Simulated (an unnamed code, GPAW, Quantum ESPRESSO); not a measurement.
# Strain slopes of the gap across programs: InSe to GeSe (PBEsol, PAW set soft_1)

How strongly does the gap of these monolayers follow biaxial strain, and do independent programs agree on it?

All values are computed with PBEsol, plane waves, no spin–orbit coupling. Each program relaxed the atoms itself on the same strained lattices with its own potentials. Slopes are least-squares lines over the strains that all listed programs share, where the band edge keeps its place in the zone.

```
  sheet  strain range (%)  unnamed (eV per unit strain)  QE (eV per unit strain)  GPAW (eV per unit strain)
   InSe          -2 to +5                        -17.4                    -17.4                          -
H-MoSe2          -1 to +2                        -10.0                    -10.0                          -
 T-PbI2          -4 to +1                         -4.1                     -3.8                       -4.2
T-CdCl2          -4 to +1                         -1.7                     -1.7                          -
T-CdBr2          -4 to +1                          0.2                      0.3                          -
T-SnSe2          -4 to +5                          4.1                      4.1                        4.1
    GeS          -4 to +2                         15.2                     14.8                       17.5
   GeSe          -1 to +2                         18.1                     18.8                          -
```

The slopes run from -17.4 (InSe) to 18.5 eV per unit strain (GeSe). Programs differ by 0.5 on average and by 2.7 at most (GeS), against a spread of 35.8 between the sheets.

**Worked step.** A strain of 1 % changes the gap of InSe by -17.4 × 0.01 = -0.17 eV, taking the programs' mean slope.

Agreement between programs says nothing of the functional's own error.

Measured cost of this study's runs, whether or not they are used above, on shared hosts:

| program | run | level | formula | atoms | k-mesh | cutoff | hardware | runs | wall time |
| --- | --- | --- | --- | --- | --- | --- | --- | --- | --- |
| unnamed code | relaxation of atoms | PBEsol+D3(BJ) | various | 3 to 4 | 6×6×1 | 420 eV | 4 threads of Arm Neoverse V2 | 12 | 1.7 to 17 s each |
| unnamed code | SCF, states at listed k-points and DOS | PBEsol | various | 3 to 4 | 6×6×1 to 12×12×1 | 420 eV | 4 threads of Arm Neoverse V2 | 12 | 3.8 to 17 s each |
| unnamed code | relaxation of atoms | PBEsol+D3(BJ) | InSe; CdBr2 | 3 to 4 | 6×6×1 | 420 eV | 4 threads of Intel Xeon Platinum 8488C (Sapphire Rapids) | 2 | 1.4 to 5 s each |
| unnamed code | SCF, states at listed k-points and DOS | PBEsol | InSe; CdBr2 | 3 to 4 | 12×12×1 | 420 eV | 4 threads of Intel Xeon Platinum 8488C (Sapphire Rapids) | 2 | 4 to 9.7 s each |
| unnamed code | relaxation of atoms | PBEsol+D3(BJ) | various | 3 to 4 | 6×6×1 | 420 eV | 4 threads of Intel Xeon at 2.50GHz (Skylake/Cascade Lake) | 17 | 5.5 to 40 s each |
| unnamed code | SCF, states at listed k-points and DOS | PBEsol | various | 3 to 4 | 6×6×1 to 12×12×1 | 420 eV | 4 threads of Intel Xeon at 2.50GHz (Skylake/Cascade Lake) | 17 | 9.4 to 30 s each |
| unnamed code | relaxation of atoms | PBEsol+D3(BJ) | various | 3 to 4 | 6×6×1 | 420 eV | 4 threads of Arm Neoverse V1 | 12 | 2.1 to 22 s each |
| unnamed code | SCF, states at listed k-points and DOS | PBEsol | various | 3 to 4 | 6×6×1 to 12×12×1 | 420 eV | 4 threads of Arm Neoverse V1 | 12 | 4.2 to 23 s each |
| unnamed code | relaxation of atoms | PBEsol+D3(BJ) | PbI2 | 3 | 6×6×1 | 420 eV | 4 threads of AMD EPYC 9R14 (Zen 4) | 1 | 2.2 s |
| unnamed code | SCF, states at listed k-points and DOS | PBEsol | PbI2 | 3 | 6×6×1 | 420 eV | 4 threads of AMD EPYC 9R14 (Zen 4) | 1 | 4.2 s |
| unnamed code | relaxation of atoms | PBEsol+D3(BJ) | SnSe2 | 3 | 6×6×1 | 420 eV | 4 threads of AMD EPYC (Zen 3) | 2 | 15 to 17 s each |
| unnamed code | SCF, states at listed k-points and DOS | PBEsol | SnSe2 | 3 | 12×12×1 | 420 eV | 4 threads of AMD EPYC (Zen 3) | 2 | 15 to 17 s each |
| unnamed code | relaxation of atoms | PBEsol+D3(BJ) | SnSe2 | 3 | 6×6×1 | 420 eV | 4 threads of AMD EPYC 9B45 (Zen 5) | 1 | 1.1 s |
| unnamed code | SCF, states at listed k-points and DOS | PBEsol | SnSe2 | 3 | 12×12×1 | 420 eV | 4 threads of AMD EPYC 9B45 (Zen 5) | 1 | 1.8 s |
| unnamed code | relaxation of atoms | PBEsol+D3(BJ) | SnSe2 | 3 | 6×6×1 | 420 eV | 4 threads of AMD EPYC 7B13 (Zen 3) | 1 | 2.2 s |
| unnamed code | SCF, states at listed k-points and DOS | PBEsol | SnSe2 | 3 | 12×12×1 | 420 eV | 4 threads of AMD EPYC 7B13 (Zen 3) | 1 | 4.4 s |
| unnamed code | relaxation of atoms | PBEsol+D3(BJ) | GeS | 4 | 6×6×1 | 420 eV | 4 threads of Intel Xeon 6975P-C (Granite Rapids) | 2 | 4.6 to 4.8 s each |
| unnamed code | SCF, states at listed k-points and DOS | PBEsol | GeS | 4 | 8×6×1 | 420 eV | 4 threads of Intel Xeon 6975P-C (Granite Rapids) | 2 | 5.8 to 6.3 s each |
| unnamed code | relaxation of atoms | PBEsol+D3(BJ) | GeSe | 4 | 6×6×1 | 420 eV | 4 threads of Intel Xeon Platinum 8375C at 2.90GHz (Ice Lake) | 1 | 10 s |
| unnamed code | SCF, states at listed k-points and DOS | PBEsol | GeSe | 4 | 8×6×1 | 420 eV | 4 threads of Intel Xeon Platinum 8375C at 2.90GHz (Ice Lake) | 1 | 11 s |

Each time is that of one step. Some steps read the files of earlier runs, which need not all be listed here.

[Logs are printed without paths, hosts, clocks, repeated set-up lines and the standing remarks that a program may print on its own settings, such as how far it seeks lower states.]

[This study's Quantum ESPRESSO runs used version 7.5.]
